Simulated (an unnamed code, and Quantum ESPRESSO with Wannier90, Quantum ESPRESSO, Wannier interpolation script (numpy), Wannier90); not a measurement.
# Do two codes agree on the Hall response of PdPt?

The same cell of PdPt goes through two programs. Which numbers are robust?

Calculated with the unnamed code, and Quantum ESPRESSO with Wannier90; PBE, plane waves, spinors with spin–orbit coupling; Wannier interpolation.

In doubt: a PseudoDojo file used here is known to give poor structures and forces (steps 5, 6, 7, 8), which bears on pressures, cells, forces and phonons.

### 1. Set-up

It takes space group R-3m (No. 166, trigonal). Conventional cell: a = 2.767 Å, b = 2.767 Å, c = 13.681 Å, α = 90.00°, β = 90.00°, γ = 120.00°. Pd has 6 Pd at 2.77 Å and 6 Pt at 2.78 Å nearest. Nearest to Pt lie 6 Pt at 2.77 Å and 6 Pd at 2.78 Å. Farther neighbours are not listed.

The cell is taken from the Materials Project. The cell comes from a database of computed structures and need not be a phase that has been made.

### 2. Self-consistent run, the unnamed code

A spin Hall current needs spin–orbit coupling here, so the states are spinors from the start. The run fixes the density and the energy scale for the windows of the Wannier step. A path through the zone is solved too, as a test for the model.

input.yaml reads:

```yaml
crystal:
  lattice:
    - [1.3834012978, 0.7987071117, 4.5603668681]
    - [-1.3834012978, 0.7987071117, 4.5603668681]
    - [0.0, -1.5974142233, 4.5603668681]
  atoms:
    - { symbol: Pd, position: [0.0, 0.0, 0.0] }
    - { symbol: Pt, position: [0.5, 0.5, 0.5] }
kpoints:
  mp_grid: { grid: [9, 9, 9] }
  band_path:
    path:
      - [0.0, 0.0, 0.0]
      - [0.5, 0.5, 0.5]
      - [0.8128837586, 0.1871162414, 0.5]
      - [0.5, -0.1871162414, 0.1871162414]
      - [0.5, 0.0, 0.0]
      - [0.0, 0.0, 0.0]
    npoints: 15
scf:
  occupations: { method: fermi_dirac, width: 0.05 }
  n_extra_bands: 18
  max_iter: 120
hamiltonian:
  xc: pbe
magnetization:
  noncollinear: true
  spin_orbit: true
output:
  write_bands: true
  eigenvalues: true
checkpoint:
  write: ck
```

Command:

```bash
$ dft run input.yaml --threads 2 --pin off --max-ram 6144MiB --backend cpu --events-out ev --progress --plain --runs-dir out
```

Numbers of over 12 decimals in the logs are rounded to 6 here.

The program printed:

```text
[...]
k-point 0: bands = [... 32 lower, 19.9474, 19.9474, 21.0526, 21.0526, 21.3791, 21.3791, 21.4967, 21.4967, ... 14 higher]
  k-point 1: bands = [... 32 lower, 19.7553, 19.7553, 20.0032, 20.0032, 21.1510, 21.1510, 23.4431, 23.4431, ... 14 higher]
  k-point 2: bands = [... 32 lower, 19.5009, 19.5009, 20.2669, 20.2669, 20.8663, 20.8663, 25.3194, 25.3194, ... 14 higher]
  k-point 84: bands = [... 32 lower, 19.5993, 19.5993, 19.8637, 19.8637, 20.5347, 20.5347, 21.0101, 21.0101, ... 14 higher]
[key lines of the parts left out:]
SCF converged after 9 iterations
Magnetization: |M| = 0.0000 μB,  M = (+0.0000, +0.0000, +0.0000) μB
Free energy (F): -19532.685158 eV
Fermi energy:    21.281862 eV
```

The job ended after 16 s (2 threads of Arm Neoverse V2, shared host; peak memory 0.53 GiB; 31 s of CPU time).

Read from the output:

```yaml
fermi_energy: 21.28 eV
```

The run, held to time reversal, converged; its Fermi energy lies at 21.28 eV on this program's zero.

### 3. Wannier functions

Hall sums need up to millions of k-points, far too many to solve directly. Wannier functions carry the Hamiltonian from a coarse mesh to any point. States in the frozen window are kept exactly on the mesh, and the wide outer window gives the s and p orbitals states to project on.

Trial orbitals: Pd 5s, Pd 5p, Pd 4d, Pt 6s, Pt 6p and Pt 5d (36 spinor functions). The windows are counted from the Fermi energy of the run before: outer to 40.7 eV above it, frozen to 3.0 eV.

input.yaml, the sections that differ from step 2:

```yaml
kpoints:
  mp_grid: { grid: [9, 9, 9] }
checkpoint:
  read: ck
output:
  wannier:
    kmesh: [6, 6, 6]
    projections:
      - { species: Pd, l: s, shell: 5 }
      - { species: Pd, l: p, shell: 5 }
      - { species: Pd, l: d, shell: 4 }
      - { species: Pt, l: s, shell: 6 }
      - { species: Pt, l: p, shell: 6 }
      - { species: Pt, l: d, shell: 5 }
    seedname: w
    disentanglement: { window: [12.21, 61.98], frozen_window: [12.21, 24.28] }
# crystal, scf, hamiltonian, magnetization: as in step 2
```

The program printed:

```text
[...]
Pd: the file doesn't list 5s, so it is added from the neutral free atom; the dataset's partial waves leave at most 7.1e-5 of an orbital's norm unspanned inside its sphere
Pd: the file doesn't list 5p, so it is added from the neutral free atom; the dataset's partial waves leave at most 3.7e-4 of an orbital's norm unspanned inside its sphere
[...]
k-point 0: bands = [... 32 lower, 19.9474, 19.9474, 21.0526, 21.0526, 21.3791, 21.3791, 21.4967, 21.4967, ... 14 higher]
  k-point 1: bands = [... 32 lower, 19.7553, 19.7553, 20.0031, 20.0031, 21.1509, 21.1509, 23.4430, 23.4430, ... 14 higher]
  k-point 2: bands = [... 32 lower, 19.5009, 19.5009, 20.2668, 20.2668, 20.8663, 20.8663, 25.3194, 25.3194, ... 14 higher]
  k-point 84: bands = [... 32 lower, 19.5993, 19.5993, 19.8637, 19.8637, 20.5347, 20.5347, 21.0101, 21.0101, ... 14 higher]
[key lines of the parts left out:]
SCF converged after 3 iterations
Magnetization: |M| = 0.0000 μB,  M = (+0.0000, +0.0000, +0.0000) μB
Free energy (F): -19532.685158 eV
Fermi energy:    21.281830 eV
```

Elapsed: 57 s, on 2 threads; peak memory 1.5 GiB.

The run wrote the overlaps, projections and energies for the next step.

### 4. Berry-phase sums

Now the model is summed over the zone. Several meshes show the convergence; the finer ones use the symmetry of the state to skip equivalent points.

A script picks the subspace from the projections, lowers the spread by a short descent, and takes spin and orbital operators from the orthonormalised projections. Pairs of states closer than 0.02 eV are damped in the spin and orbital sums (the key broadening serves the optics alone). Meshes are rounded to multiples of the Wannier mesh, and the results are averaged over the point group, which imposes its zeros and equalities. The tops of the windows are set anew from the energies on the Wannier mesh. The key l_leaves_out drops the listed p shells from the orbital operator. 

berry.in reads:

```
seed = w
model = projections
fermi_energy = 21.28186
temperature = 300
threads = 2
electrons = 20
meshes = 18 18 18  36 36 36  54 54 54
reduce_mesh = true
outer_window = 12.21 61.20
frozen_window = 12.21 24.28
subspace_iterations = 15
spread_steps = 150
start = atomic
l_leaves_out = 2 5  # p shells of the metals
broadening = 0.2
bands_file = bands.tsv
path = 0 0 0  0.5 0.5 0.5  0.81288376 0.18711624 0.5  0.5 -0.18711624 0.18711624  0.5 0 0  0 0 0
check_window = 1.5
```

Command:

```bash
$ python berry.py berry.in
```

The program printed:

```text
Wannier interpolation of Berry-phase quantities

 bands 86, functions 36, k-points 216 (6 6 6), neighbours 8
 states in the outer window: 62 to 68; frozen: 20 to 24
 subspace: Omega_I = 29.1266 A^2 after 15 iterations; least singular value of the projections 4.78e-02; spread descent 65 steps; share on the trial orbitals 0.9909
 total spread 46.9647 A^2
   n      centre (A)                     spread (A^2)
   1    0.0000    0.0000    0.0000     1.6341
   2    0.0000    0.0000    0.0000     1.6341
   3    0.0000    0.0000    0.0000     2.1723
   4    0.0000    0.0000    0.0000     2.1723
   5    0.0000    0.0000    0.0000     2.1188
   6    0.0000    0.0000    0.0000     2.1188
[...]
sums are averaged over 24 operations of the point group (12 with time reversal)
 Fermi level of the model for 20 electrons at 300 K: 21.2867 eV (+5 meV from the typed one)

 bands on the path within 1.5 eV of the Fermi level: miss against the run's own, r.m.s. 2.7 meV, largest 20 meV (856 levels)
 model ready after 36 s

 anomalous Hall conductivity at the Fermi level (S/cm)
   mesh            T = 0: yz          zx          xy    |  T: yz          zx          xy       seconds   points summed
   18   18   18          0.0         0.0         0.0  |         0.0         0.0         0.0       7.6      5832
   36   36   36          0.0         0.0         0.0  |         0.0         0.0         0.0       8.9      6912
   54   54   54          0.0         0.0         0.0  |         0.0         0.0         0.0      23.5     18360
 mesh 18 18 18: spin Hall z:xy x:yz y:zx    2114.0    1892.9    1701.5; orbital    1264.6     804.3     193.7; Nernst   0.000   0.000   0.000
 mesh 36 36 36: spin Hall z:xy x:yz y:zx    2164.3    1943.7    1822.5; orbital    1175.8     911.2     172.2; Nernst   0.000   0.000   0.000
 mesh 54 54 54: spin Hall z:xy x:yz y:zx    2222.2    1925.4    1759.0; orbital    1173.8     805.7     183.2; Nernst   0.000   0.000   0.000
 largest part removed by the averaging on the shifted mesh 18 18 18 (noise of model and mesh): ahc 0, shc 57, ohc 80

 at the Fermi level, T = 300 K: states below 19.993, density of states 3.374 /eV a cell
[...]
plasma energies xx yy zz (eV):    6.763    6.763    5.862
[...]
spin Hall conductivity ((hbar/e) S/cm); rows current, columns field
   x       -92.0        0.0        0.0
             0.0       92.0     1925.4
             0.0    -1759.0        0.0
   y         0.0       92.0    -1925.4
            92.0        0.0        0.0
          1759.0        0.0        0.0
   z         0.0     2222.2        0.0
         -2222.2        0.0        0.0
             0.0        0.0        0.0
 orbital (atom-centred) Hall conductivity ((hbar/e) S/cm); rows current, columns field
   x       -46.9        0.0        0.0
             0.0       46.9      805.7
             0.0     -183.2        0.0
   y         0.0       46.9     -805.7
            46.9        0.0        0.0
           183.2        0.0        0.0
   z         0.0     1173.8        0.0
         -1173.8        0.0        0.0
             0.0        0.0        0.0
[...]
done after 76 s
```

It took 76 s on 2 threads; peak memory 0.98 GiB; 2 min of CPU time.

The model follows the run's bands within 1.5 eV of the Fermi energy to 2.7 meV r.m.s. and 20 meV at worst, inside the 50 and 400 meV that were set as limits.

On the meshes from coarse to fine the spin Hall component z:xy at 300 K reads 2114, 2164 and 2222 (hbar/e) S/cm. The last step changes it by about 3 %, in the same direction as the step before and not much less, so it is still drifting.

T = 300 K, mesh [54, 54, 54]. Table of spin Hall conductivity by shift of the Fermi energy, zero at the neutral filling; values in (hbar/e) S/cm:

| shift of the Fermi energy (eV) | z:xy | x:yz | y:zx |
| --- | --- | --- | --- |
| -1.50 | -221 | -243 | -264 |
| -1.40 | -383 | -227 | -257 |
| -1.35 | -386 | -194 | -203 |
| -1.25 | -79.2 | 32 | 8.5 |
| -1.20 | 63.5 | 88.3 | 67.1 |
| -1.10 | 197 | 156 | 150 |
| -1.00 | 276 | 214 | 228 |
| -0.95 | 319 | 247 | 279 |
| -0.85 | 462 | 345 | 385 |
| -0.75 | 557 | 430 | 483 |
| -0.70 | 635 | 481 | 540 |
| -0.60 | 790 | 640 | 678 |
| -0.55 | 868 | 730 | 742 |
| -0.45 | 1245 | 968 | 941 |
| -0.35 | 1722 | 1323 | 1238 |
| -0.30 | 1948 | 1509 | 1426 |
| -0.20 | 2230 | 1833 | 1755 |
| -0.10 | 2333 | 2025 | 1869 |
| -0.05 | 2284 | 2027 | 1847 |
| 0.00 | 2222 | 1925 | 1759 |
| 0.05 | 2141 | 1795 | 1648 |
| 0.10 | 2049 | 1696 | 1558 |
| 0.20 | 1835 | 1502 | 1384 |
| 0.30 | 1566 | 1275 | 1176 |
| 0.35 | 1459 | 1153 | 1060 |
| 0.45 | 1284 | 944 | 845 |
| 0.55 | 1127 | 803 | 672 |
| 0.60 | 1053 | 759 | 608 |
| 0.70 | 926 | 698 | 542 |
| 0.75 | 862 | 659 | 535 |
| 0.85 | 743 | 577 | 528 |
| 0.95 | 644 | 523 | 501 |
| 1.00 | 607 | 503 | 486 |
| 1.10 | 549 | 471 | 459 |
| 1.20 | 500 | 443 | 433 |
| 1.25 | 472 | 429 | 420 |
| 1.35 | 427 | 402 | 394 |
| 1.40 | 409 | 390 | 383 |
| 1.50 | 378 | 371 | 363 |

### 5. SCF on spinors, Quantum ESPRESSO

The second program starts from the same cell.

scf.in reads:

```
&control
  calculation = 'scf', prefix = 'w', outdir = './tmp', pseudo_dir = './pseudo'
/
&system
  ibrav = 0, nat = 2, ntyp = 2
  ecutwfc = 71
  occupations = 'smearing', smearing = 'fd', degauss = 0.003675
  nbnd = 55
  noncolin = .true., lspinorb = .true.
/
&electrons
  conv_thr = 1e-09, mixing_beta = 0.4, mixing_mode = 'plain', electron_maxstep = 100
/
CELL_PARAMETERS angstrom
 1.38340130 0.79870711 4.56036687
 -1.38340130 0.79870711 4.56036687
 0.00000000 -1.59741422 4.56036687
ATOMIC_SPECIES
 Pd 1.0 Pd.upf
 Pt 1.0 Pt.upf
ATOMIC_POSITIONS crystal
 Pd 0.00000000 0.00000000 0.00000000
 Pt 0.50000000 0.50000000 0.50000000
K_POINTS automatic
 9 9 9 0 0 0
```

Command:

```bash
$ OMP_NUM_THREADS=1 mpirun -n 2 pw.x -nk 2 -in scf.in > scf.out
```

The program printed:

```text
[excerpt: banner, timings and solver notes left out]
Program PWSCF v.7.5 starts
     bravais-lattice index     =            0
     lattice parameter (alat)  =       9.1312  a.u.
     unit-cell volume          =     204.0250 (a.u.)^3
     number of atoms/cell      =            2
     number of atomic types    =            2
     number of electrons       =        36.00
     number of Kohn-Sham states=           55
[...]
Called by electrons:
     Called by c_bands:
     Called by *egterg:
     Called by h_psi:
     General routines
     Parallel routines
=------------------------------------------------------------------------------=
   JOB DONE.
=------------------------------------------------------------------------------=
=------------------------------------------------------------------------------=
   JOB DONE.
=------------------------------------------------------------------------------=
[key lines of the parts left out:]
!    total energy              =    -532.59476082 Ry
the Fermi energy is    21.3711 ev
convergence has been achieved in  12 iterations
```

This step gave:

* Fermi energy: 21.37 eV

The run, held to time reversal, converged; its Fermi energy lies at 21.37 eV on this program's zero.

### 6. States on the Wannier mesh

This interface needs every point of a uniform mesh, without symmetry, and many empty states for the outer window.

nscf.in reads:

```
&control
  calculation = 'nscf', prefix = 'w', outdir = './tmp', pseudo_dir = './pseudo', verbosity = 'low'
/
&system
  ibrav = 0, nat = 2, ntyp = 2
  ecutwfc = 71
  occupations = 'smearing', smearing = 'fd', degauss = 0.003675
  nbnd = 90
  noncolin = .true., lspinorb = .true.
  nosym = .true., noinv = .true.
/
&electrons
  conv_thr = 1e-09, mixing_beta = 0.4, mixing_mode = 'plain', electron_maxstep = 100, diago_full_acc = .true.
/
CELL_PARAMETERS angstrom
 1.38340130 0.79870711 4.56036687
 -1.38340130 0.79870711 4.56036687
 0.00000000 -1.59741422 4.56036687
ATOMIC_SPECIES
 Pd 1.0 Pd.upf
 Pt 1.0 Pt.upf
ATOMIC_POSITIONS crystal
 Pd 0.00000000 0.00000000 0.00000000
 Pt 0.50000000 0.50000000 0.50000000
K_POINTS crystal
216
 0.0000000000 0.0000000000 0.0000000000 0.00462963
 0.0000000000 0.0000000000 0.1666666667 0.00462963
 0.0000000000 0.0000000000 0.3333333333 0.00462963
 ... (the rest of the uniform mesh)
```

Command:

```bash
$ OMP_NUM_THREADS=1 mpirun -n 2 pw.x -nk 2 -in nscf.in > nscf.out
```

The program printed:

```text
[excerpt: banner, timings and solver notes left out]
[banner, memory and clock lines left out]
     bravais-lattice index     =            0
     lattice parameter (alat)  =       9.1312  a.u.
     unit-cell volume          =     204.0250 (a.u.)^3
     number of atoms/cell      =            2
     number of atomic types    =            2
     number of electrons       =        36.00
     number of Kohn-Sham states=           90
     kinetic-energy cutoff     =      71.0000  Ry
     charge density cutoff     =     284.0000  Ry
[...]
Dense  grid:    16463 G-vectors     FFT dimensions: (  50,  50,  50)
     The potential is recalculated from file :
     ./tmp/w.save/charge-density
     Starting wfcs are   38 randomized atomic wfcs +   52 random wfcs
     Band Structure Calculation
     End of band structure calculation
     Number of k-points >= 100: set verbosity='high' to print the bands.
     the Fermi energy is    21.3387 ev
     (compare with:    21.3711 eV, computed in scf)
     XML data file, pseudopotentials, collected wavefunctions
```

Hardware: 2 MPI ranks.

### 7. The interface to Wannier90

Overlaps between neighbouring points give spreads and the position operator; the spin matrices serve the spin current.

pw2wan.in reads:

```
&inputpp
  outdir = './tmp', prefix = 'w', seedname = 'w'
  write_mmn = .true., write_amn = .true., write_spn = .true., spn_formatted = .true.
/
```

Command:

```bash
$ OMP_NUM_THREADS=1 mpirun -n 2 pw2wannier90.x -in pw2wan.in > pw2wannier90.out
```

The program printed:

```text
[excerpt: banner, timings and solver notes left out]
[banner, memory and clock lines left out]
     Reading nscf_save data
     ./tmp/w.save/
     IMPORTANT: XC functional enforced from input :
     Exchange-correlation= PBE
                           (   1   4   3   4   0   0   0)
     Any further DFT definition will be discarded
     Please, verify this is what you really want
     Reading collected, re-writing distributed wavefunctions
      Spin CASE ( non-collinear )
  Wannier mode is: standalone
  -----------------
  *** Reading nnkp
  -----------------
[...]
0.000000    0.000000    0.000000  1  1  1    1.000000
[... cut ...]
  *** Compute  A projections
  Number of local k points =      216
  AMN calculated
  ---------------
  *** Compute  M
  ---------------
  Number of local k points =      216
  MMN calculated
  ------------------
  *** Compute  Spin
  ------------------
  Number of local k points =      216
  SPIN calculated
  *** Orbital terms are not computed
  *** SHC terms are not computed
  ----------------
  *** Write bands
  ----------------
  *** Plot info is not printed
  *** Parity info is not printed
  ------------
  *** Stop pp
  ------------
     Internal routines:
     Internal routines:
```

Hardware: 2 MPI ranks.

### 8. Wannier90

Wannier90 first disentangles the subspace, then fixes the gauge.

w.win reads:

```
num_wann = 36
num_bands = 74
exclude_bands = 1-16
dis_win_max = 64.24
dis_froz_max = 24.37
dis_num_iter = 200
dis_conv_tol = 1e-7
dis_mix_ratio = 0.8
num_iter = 200
conv_tol = 1e-6
conv_window = 4
num_print_cycles = 50
guiding_centres = true
spinors = true
spn_formatted = true
write_u_matrices = true
begin projections
f=0.000000,0.000000,0.000000:s;p;d
f=0.500000,0.500000,0.500000:s;p;d
end projections
begin unit_cell_cart
ang
 1.38340130 0.79870711 4.56036687
 -1.38340130 0.79870711 4.56036687
 0.00000000 -1.59741422 4.56036687
end unit_cell_cart
begin atoms_frac
Pd 0.00000000 0.00000000 0.00000000
Pt 0.50000000 0.50000000 0.50000000
end atoms_frac
mp_grid = 6 6 6
begin kpoints
 0.0000000000 0.0000000000 0.0000000000
 0.0000000000 0.0000000000 0.1666666667
 0.0000000000 0.0000000000 0.3333333333
 ... (the rest of the uniform mesh)
end kpoints
```

Command:

```bash
$ OMP_NUM_THREADS=1 mpirun -n 2 wannier90.x w > wannier90.out
```

The program printed:

```text
[excerpt: banners, tables of k-points and intermediate centres left out]
                                    SYSTEM
                                    ------
                              Lattice Vectors (Ang)
                    a_1     1.383401   0.798707   4.560367
                    a_2    -1.383401   0.798707   4.560367
                    a_3     0.000000  -1.597414   4.560367
                   Unit Cell Volume:      30.23338  (Ang^3)
                        Reciprocal-Space Vectors (Ang^-1)
                    b_1     2.270919   1.311116   0.459260
[...]
 All done: wannier90 exiting
```

Numbers from this step:

```
gauge-invariant spread : 27.57 Å²
diagonal spread        : 0.02120 Å²
off-diagonal spread    : 8.239 Å²
total spread           : 35.83 Å²
```

Interpolated by postw90 (geninterp) along a path through the zone, the model misses the run's bands near the Fermi energy by 3.5 meV r.m.s. (22 meV at most).

[end of part 1 of 2]

[Logs and program files are shortened in this print: banners, set-up blocks, solver, clock and traceback lines can be left out without a mark of their own.]

[Logs are printed without paths, hosts, clocks, repeated set-up lines and the standing remarks that a program may print on its own settings, such as how far it seeks lower states.]

[Hosts, paths, dates, database ids (printed as entryN), source tags and the programs' standing remarks are cut or masked in the printed files.]

[Where a cell is said to come from a database of computed structures, the database is the Materials Project.]

[Lattice constants of own cells that a recipe calls measured were typed without a cited source.]
